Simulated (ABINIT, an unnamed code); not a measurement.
# PbI2 (P-3m1): one start, several treatments of the self-energy

Wanted: the gap of PbI2 (P-3m1) under several approximations, with cost.

Main program and level: ABINIT 10.8.3; PBE and many-body steps on it, plane waves.

## (1) Set-up

The structure is trigonal, space group P-3m1 (No. 164). Conventional cell: a = 4.555 Å, b = 4.555 Å, c = 6.977 Å, α = 90.00°, β = 90.00°, γ = 120.00°. Nearest to Pb lie 6 I at 3.21 Å. I has 3 Pb at 3.21 Å nearest. Farther neighbours and most contacts between anions are not listed.

The cell and positions come from the Crystallography Open Database and are kept as given unless a step says otherwise. Spin-orbit coupling is left out unless a step names it.

## (2) Empty states on the mesh, 3×3×2 mesh, 261 bands

This step: ABINIT 10.8.3; DFT, PBE, plane waves, norm-conserving pseudopotentials.

The sums over transitions need many empty states on a uniform mesh; this step solves for them.

run.abi

```
acell 3*1.0 Angstrom
rprim 
  4.554999999978 0.000000000005 0.000000000000
  -2.277499999993 3.944745714217 0.000000000000
  0.000000000000 0.000000000000 6.977000000000
ntypat 2
znucl 82 53
natom 3
typat 1 2 2
xred 
  0.000000000000 0.000000000000 0.000000000000
  0.333333333333 0.666666666667 0.265000000000
  0.666666666667 0.333333333333 0.735000000000
pp_dirpath "pseudos"
pseudos "Pb.upf, I.upf"
ecut 34
ngkpt 3 3 2
nshiftk 1
shiftk 0 0 0
kptopt 1
chksymbreak 0
iscf -2
irdden 1
istwfk *1
nband 261
nbdbuf 22
tolwfr 1e-09
nstep 60
prtvol 0
indata_prefix "in"
outdata_prefix "out"
tmpdata_prefix "tmp"
```

On the command line:

```bash
> OMP_NUM_THREADS=1 mpirun -n 4 abinit run.abi > log
```

Numbers of over 12 decimals in the logs are rounded to 6 here.

Log:

```text
.Version 10.8.3 of ABINIT. v10.8.2 released Aug 2026.

 Symmetries : space group P-3 m 1 (#164); Bravais hP (primitive hexag.)
[... echo of the input left out ...]
== DATASET  1 ==================================================================
-   mpi_nproc: 4, omp_nthreads: 1 (-1 if OMP is not activated)

--- !DatasetInfo
iteration_state: {dtset: 1, }
dimensions: {natom: 3, nkpt: 6, mband: 261, nsppol: 1, nspinor: 1, nspden: 1, mpw: 8051, }
cutoff_energies: {ecut:  34.0, pawecutdg:  -1.0, }
[...]
2.87788    2.88647    2.88647    2.88998    2.88998    2.89608    2.90066    2.90066
   2.90588    2.91380    2.91809    2.91809    2.93682    2.93682    2.94145    2.95622
   2.95625    2.97800    2.99049    3.00335    3.00498
 prteigrs : prtvol=0 or 1, do not print more k-points.

== END DATASET(S) ==============================================================
================================================================================

 -outvars: echo values of variables after computation  --------
            nband         261
             nkpt           6
          spgroup         164
 [... the other variables as echoed above ...]

 Calculation completed.
```

Elapsed: 5.6 min, on 4 MPI ranks of Intel Xeon 6975P-C (Granite Rapids), shared host; peak memory 0.6 GiB; 22 min of CPU time.

This step gave:

* gap: 2.233 eV
* k of the valence top: 0, 0, 0.5
* k of the conduction bottom: 0, 0, 0.5
* least direct gap: 2.233 eV
* k points computed: 6
* lowest point of the top converged band, above the valence top: 71.2421 eV

On this mesh the gap is 2.233 eV.

The density comes from a self-consistent run that is not shown.

## (3) Screening, 3×3×2 mesh, 119 bands, screening to 114.3 eV

The RPA dielectric matrix is built and inverted for each q.

This step: RPA screening on PBE, plane waves, norm-conserving pseudopotentials.

run.abi: that of step 2 with these lines changed.

```diff
@@ -21,10 +21,11 @@
 chksymbreak 0
-iscf -2
-irdden 1
 istwfk *1
-nband 261
-nbdbuf 22
-tolwfr 1e-09
-nstep 60
-prtvol 0
+occopt 1
+irdwfk 1
+optdriver 3
+nband 119
+ecuteps 4.2
+inclvkb 2
+awtr 1
+symchi 1
 indata_prefix "in"
```

Log:

```text
.Version 10.8.3 of ABINIT. v10.8.2 released Aug 2026.

 Symmetries : space group P-3 m 1 (#164); Bravais hP (primitive hexag.)
[... echo of the input left out ...]
== DATASET  1 ==================================================================
-   mpi_nproc: 4, omp_nthreads: 1 (-1 if OMP is not activated)

--- !DatasetInfo
iteration_state: {dtset: 1, }
dimensions: {natom: 3, nkpt: 6, mband: 119, nsppol: 1, nspinor: 1, nspden: 1, mpw: 8051, }
cutoff_energies: {ecut:  34.0, pawecutdg:  -1.0, }
electrons: {nelect:   7.20000000E+01, charge:   0.00000000E+00, occopt:   1.00000000E+00, tsmear:   1.00000000E-02, }

 SCREENING: Calculation of the susceptibility and dielectric matrices

 Based on a program developped by R.W. Godby, V. Olevano, G. Onida, and L. Reining.
 Incorporated in ABINIT by V. Olevano, G.-M. Rignanese, and M. Torrent.
.Using double precision arithmetic ; gwpc =  8

[... cell and pseudopotentials left out ...]
--------------------------------------------------------------------------------

 ==== K-mesh for the wavefunctions ====
 Number of points in the irreducible wedge :     6
[... list of points left out ...]
 Together with 12 symmetry operations and time-reversal symmetry
 yields    18 points in the full Brillouin Zone.

 ==== Q-mesh for the screening function ====
 Number of points in the irreducible wedge :     6
[... list of points left out ...]
 Together with 12 symmetry operations and time-reversal symmetry
 yields    18 points in the full Brillouin Zone.

 setmesh: FFT mesh size selected  =    27x   27x   48
          total number of points  =        34992

 vcoul_init : cutoff-mode = AUXILIARY_FUNCTION
 q-points for optical limit:   1
     1)      0.000010    0.000020    0.000030

- screening: taking advantage of time-reversal symmetry
- Maximum band index for partially occupied states nbvw = 36
- Remaining bands to be divided among processors   nbcw = 83
- Number of bands treated by each node ~20

 Number of electrons calculated from density =   72.0000; Expected =   72.0000
 average of density, n =  0.085106
 r_s =    1.4103
 omega_plasma =   28.1407 [eV]

 calculating chi0 at frequencies [eV] :
  1    0.000000E+00    0.000000E+00
  2    0.000000E+00    2.814074E+01

--------------------------------------------------------------------------------
  q-point number  1        q = ( 0.000000, 0.000000, 0.000000) [r.l.u.]
--------------------------------------------------------------------------------
[... chi0 elements left out ...]
 For q-point:  0.000010 0.000020 0.000030
  dielectric constant =   6.0763
  dielectric constant without local fields =   7.5288

  Average fulfillment of the sum rule on Im[epsilon] for q-point    1 :     48.85  [%]
[... wings left out ...]
  q-point number  2        q = ( 0.333333, 0.000000, 0.000000) [r.l.u.]
--------------------------------------------------------------------------------
[... chi0 elements left out ...]
  Average fulfillment of the sum rule on Im[epsilon] for q-point    2 :     54.31  [%]

 [... 4 further q-points ...]
```

It took 65 s on 4 MPI ranks; peak memory 1.4 GiB; 4.3 min of CPU time.

This step gave:

* ε∞ with local fields, on this mesh, along the program's q direction: 6.076
* the same without local fields: 7.529
* plasma frequency: 28.14 eV
* plane waves in the screening matrix: 313

Local fields lower ε∞ by 19 %. On a Γ-centred mesh this coarse the value itself is usually too large, while a short band sum pulls it down.

## (4) G0W0, Godby-Needs plasmon pole

The self-energy is evaluated for the states that the input lists, and the levels follow from it, in one-shot runs by the linearised quasiparticle equation.

This step: G0W0 on PBE, plane waves, norm-conserving pseudopotentials.

run.abi: that of step 3 with these lines changed.

```diff
@@ -24,8 +24,17 @@
 irdwfk 1
-optdriver 3
+optdriver 4
 nband 119
+gwcalctyp 0
+ecutsigx 34
+symsigma 1
+nkptgw 2
+kptgw 
+  0.0000000000 0.0000000000 0.5000000000
+  0.0000000000 0.0000000000 0.0000000000
+bdgw 
+  34 39
+  34 39
 ecuteps 4.2
-inclvkb 2
-awtr 1
-symchi 1
+irdscr 1
+ppmodel 1
 indata_prefix "in"
```

Log:

```text
.Version 10.8.3 of ABINIT. v10.8.2 released Aug 2026.

 Symmetries : space group P-3 m 1 (#164); Bravais hP (primitive hexag.)
[... echo of the input left out ...]
== DATASET  1 ==================================================================
-   mpi_nproc: 4, omp_nthreads: 1 (-1 if OMP is not activated)

--- !DatasetInfo
iteration_state: {dtset: 1, }
dimensions: {natom: 3, nkpt: 6, mband: 119, nsppol: 1, nspinor: 1, nspden: 1, mpw: 8051, }
cutoff_energies: {ecut:  34.0, pawecutdg:  -1.0, }
electrons: {nelect:   7.20000000E+01, charge:   0.00000000E+00, occopt:   1.00000000E+00, tsmear:   1.00000000E-02, }

 SIGMA: Calculation of the GW corrections

 Based on a program developped by R.W. Godby, V. Olevano, G. Onida, and L. Reining.
 Incorporated in ABINIT by V. Olevano, G.-M. Rignanese, and M. Torrent.
.Using double precision arithmetic ; gwpc =  8

[... cell and pseudopotentials left out ...]
--------------------------------------------------------------------------------

 ==== K-mesh for the wavefunctions ====
 Number of points in the irreducible wedge :     6
[... list of points left out ...]
 Together with 12 symmetry operations and time-reversal symmetry
 yields    18 points in the full Brillouin Zone.

 ==== Q-mesh for screening function ====
 Number of points in the irreducible wedge :     6
[... list of points left out ...]
 Together with 12 symmetry operations and time-reversal symmetry
 yields    18 points in the full Brillouin Zone.

 vcoul_init : cutoff-mode = AUXILIARY_FUNCTION
 q-points for optical limit:   1
     1)      0.000010    0.000020    0.000030
 setmesh: FFT mesh size selected  =    40x   40x   72
          total number of points  =       115200

 Number of electrons calculated from density =   72.0000; Expected =   72.0000
 average of density, n =  0.085106
 r_s =    1.4103
 omega_plasma =   28.1407 [eV]

 === KS Band Gaps ===
  >>>> For spin  1
   Minimum direct gap =   2.2328 [eV], located at k-point      :   0.0000  0.0000  0.5000
   Fundamental gap    =   2.2328 [eV], Top of valence bands at :   0.0000  0.0000  0.5000
                                       Bottom of conduction at :   0.0000  0.0000  0.5000
 SIGMA fundamental parameters:
 PLASMON POLE MODEL  1
 number of plane-waves for SigmaX                 8051
 number of plane-waves for SigmaC and W            313
 number of plane-waves for wavefunctions          8051
 number of bands                                   119
 number of independent spin polarizations            1
 number of spinorial components                      1
 number of k-points in IBZ                           6
 number of q-points in IBZ                           6
 number of symmetry operations                      12
 number of k-points in BZ                           18
 number of q-points in BZ                           18
 number of frequencies for dSigma/dE                 9
 frequency step for dSigma/dE [eV]                0.25
 number of omega for Sigma on real axis              0
 max omega for Sigma on real axis  [eV]           0.00
 zcut for avoiding poles [eV]                     0.10

 EPSILON^-1 parameters (SCR file):
 dimension of the eps^-1 matrix on file            313
 dimension of the eps^-1 matrix used               313
 number of plane-waves for wavefunctions          8051
 number of bands                                   119
 number of q-points in IBZ                           6
 number of frequencies                               2
 number of real frequencies                          1
 number of imag frequencies                          1

 matrix elements of self-energy operator (all in [eV])

 Perturbative Calculation

--- !SelfEnergy_ee
iteration_state: {dtset: 1, }
kpoint     : [   0.000,    0.000,    0.500, ]
spin       : 1
KS_gap     :    2.233
QP_gap     :    2.990
Delta_QP_KS:    0.757
data: !SigmaeeData |
     Band     E0 <VxcDFT>   SigX SigC(E0)      Z dSigC/dE  Sig(E)    E-E0       E
       34   3.210 -13.620 -16.287   2.190   0.798  -0.253 -14.000  -0.380   2.830
       35   3.210 -13.620 -16.287   2.190   0.798  -0.253 -14.000  -0.380   2.830
       36   3.967 -13.940 -15.801   1.632   0.805  -0.242 -14.124  -0.184   3.783
       37   6.200  -9.975  -6.274  -3.008   0.827  -0.210  -9.402   0.573   6.773
       38   7.162 -10.947  -7.105  -2.925   0.821  -0.219 -10.195   0.752   7.914
       39   7.162 -10.947  -7.105  -2.925   0.821  -0.219 -10.195   0.752   7.914

--- !SelfEnergy_ee
iteration_state: {dtset: 1, }
kpoint     : [   0.000,    0.000,    0.000, ]
spin       : 1
KS_gap     :    3.191
QP_gap     :    4.107
Delta_QP_KS:    0.916
data: !SigmaeeData |
     Band     E0 <VxcDFT>   SigX SigC(E0)      Z dSigC/dE  Sig(E)    E-E0       E
[...]
37   6.446 -10.164  -6.464  -2.971   0.824  -0.214  -9.563   0.601   7.046
       38   7.345 -11.219  -7.298  -2.957   0.819  -0.221 -10.430   0.789   8.134
       39   7.345 -11.219  -7.298  -2.957   0.819  -0.221 -10.430   0.789   8.134

== END DATASET(S) ==============================================================
================================================================================

 -outvars: echo values of variables after computation  --------
           etotal      0.0000000000E+00
            nband         119
             nkpt           6
          spgroup         164
 [... the other variables as echoed above ...]

 Calculation completed.
```

The job ended after 12 s (4 MPI ranks; peak memory 1.2 GiB; 48 s of CPU time).

Numbers from this step:

| Property | Result |
| --- | --- |
| G0W0 gap on the points computed | 2.990 eV |
| starting gap on the mesh | 2.233 eV |
| k of the valence top | 0, 0, 0.5 |
| k of the conduction bottom | 0, 0, 0.5 |
| Z at the valence top | 0.805 |
| Z at the conduction bottom | 0.827 |
| least direct G0W0 gap on the computed points | 2.990 eV |

The gap on the mesh goes from 2.23 eV to 2.99 eV, a correction of +0.76 eV.

## (5) G0W0, von der Linden-Horsch plasmon pole

run.abi: that of step 4 with these lines changed.

```diff
@@ -38,3 +38,3 @@
 irdscr 1
-ppmodel 1
+ppmodel 3
 indata_prefix "in"
```

Log:

```text
.Version 10.8.3 of ABINIT. v10.8.2 released Aug 2026.

 Symmetries : space group P-3 m 1 (#164); Bravais hP (primitive hexag.)
[... echo of the input left out ...]
== DATASET  1 ==================================================================
-   mpi_nproc: 4, omp_nthreads: 1 (-1 if OMP is not activated)

--- !DatasetInfo
iteration_state: {dtset: 1, }
dimensions: {natom: 3, nkpt: 6, mband: 119, nsppol: 1, nspinor: 1, nspden: 1, mpw: 8051, }
cutoff_energies: {ecut:  34.0, pawecutdg:  -1.0, }
electrons: {nelect:   7.20000000E+01, charge:   0.00000000E+00, occopt:   1.00000000E+00, tsmear:   1.00000000E-02, }

 SIGMA: Calculation of the GW corrections

 Based on a program developped by R.W. Godby, V. Olevano, G. Onida, and L. Reining.
 Incorporated in ABINIT by V. Olevano, G.-M. Rignanese, and M. Torrent.
.Using double precision arithmetic ; gwpc =  8

[... cell and pseudopotentials left out ...]
--------------------------------------------------------------------------------

 ==== K-mesh for the wavefunctions ====
 Number of points in the irreducible wedge :     6
[... list of points left out ...]
 Together with 12 symmetry operations and time-reversal symmetry
 yields    18 points in the full Brillouin Zone.

 ==== Q-mesh for screening function ====
 Number of points in the irreducible wedge :     6
[... list of points left out ...]
 Together with 12 symmetry operations and time-reversal symmetry
 yields    18 points in the full Brillouin Zone.

 vcoul_init : cutoff-mode = AUXILIARY_FUNCTION
 q-points for optical limit:   1
     1)      0.000010    0.000020    0.000030
 setmesh: FFT mesh size selected  =    40x   40x   72
          total number of points  =       115200

 Number of electrons calculated from density =   72.0000; Expected =   72.0000
[...]
number of omega for Sigma on real axis              0
 max omega for Sigma on real axis  [eV]           0.00
 zcut for avoiding poles [eV]                     0.10

 EPSILON^-1 parameters (SCR file):
 dimension of the eps^-1 matrix on file            313
 dimension of the eps^-1 matrix used               313
 number of plane-waves for wavefunctions          8051
 number of bands                                   119
 number of q-points in IBZ                           6
 number of frequencies                               2
 number of real frequencies                          1
 number of imag frequencies                          1

 matrix elements of self-energy operator (all in [eV])

 Perturbative Calculation

--- !SelfEnergy_ee
iteration_state: {dtset: 1, }
kpoint     : [   0.000,    0.000,    0.500, ]
spin       : 1
KS_gap     :    2.233
QP_gap     :    3.076
Delta_QP_KS:    0.843
data: !SigmaeeData |
     Band     E0 <VxcDFT>   SigX SigC(E0)      Z dSigC/dE  Sig(E)    E-E0       E
       34   3.210 -13.620 -16.287   1.784   0.889  -0.125 -14.405  -0.784   2.426
       35   3.210 -13.620 -16.287   1.784   0.889  -0.125 -14.405  -0.784   2.426
       36   3.967 -13.940 -15.801   1.263   0.891  -0.123 -14.472  -0.533   3.435
[...]
--- !SelfEnergy_ee
iteration_state: {dtset: 1, }
kpoint     : [   0.000,    0.000,    0.000, ]
spin       : 1
KS_gap     :    3.191
QP_gap     :    4.256
Delta_QP_KS:    1.064
data: !SigmaeeData |
     Band     E0 <VxcDFT>   SigX SigC(E0)      Z dSigC/dE  Sig(E)    E-E0       E
[...]
38   7.345 -11.219  -7.298  -3.234   0.900  -0.111 -10.601   0.618   7.963
       39   7.345 -11.219  -7.298  -3.234   0.900  -0.111 -10.601   0.618   7.963

== END DATASET(S) ==============================================================
================================================================================

 -outvars: echo values of variables after computation  --------
           etotal      0.0000000000E+00
            nband         119
             nkpt           6
          spgroup         164
 [... the other variables as echoed above ...]

 Calculation completed.
```

Run time: 8.3 s. Hardware: 4 MPI ranks; peak memory 1.1 GiB; 32 s of CPU time.

Numbers from this step:

| Quantity | Value |
| --- | --- |
| G0W0 gap on the points computed | 3.076 eV |
| starting gap on the mesh | 2.233 eV |
| k of the valence top | 0, 0, 0.5 |
| k of the conduction bottom | 0, 0, 0.5 |
| Z at the valence top | 0.891 |
| Z at the conduction bottom | 0.904 |
| least direct G0W0 gap on the computed points | 3.076 eV |

Against G0W0 in ABINIT (3×3×2 mesh, 119 bands, screening to 114.3 eV, Godby-Needs plasmon pole), the gap moves by +0.086 eV.

(Continued in part 2 of 2.)

[Paths, hosts, dates, memory and timing lines, banners, echoed tables and standing remarks are left out of the program output.]

[Logs are printed without paths, hosts, clocks, repeated set-up lines and the standing remarks that a program may print on its own settings, such as how far it seeks lower states.]

[Runs of the session that timed out or met a known fault of the program may be left out.]

[Hosts, paths, dates, database ids (printed as entryN), source tags and the programs' standing remarks are cut or masked in the printed files.]

[G0W0 gaps are taken among the corrected bands and points alone; a level outside them can change the order at an edge.]

[Where the unnamed code stands beside ABINIT at settings called matched, ABINIT's density can come from a denser mesh and the files from another edition; pairs whose starting gaps differed by over 0.03 eV were left out, so agreement reads better than it is.]
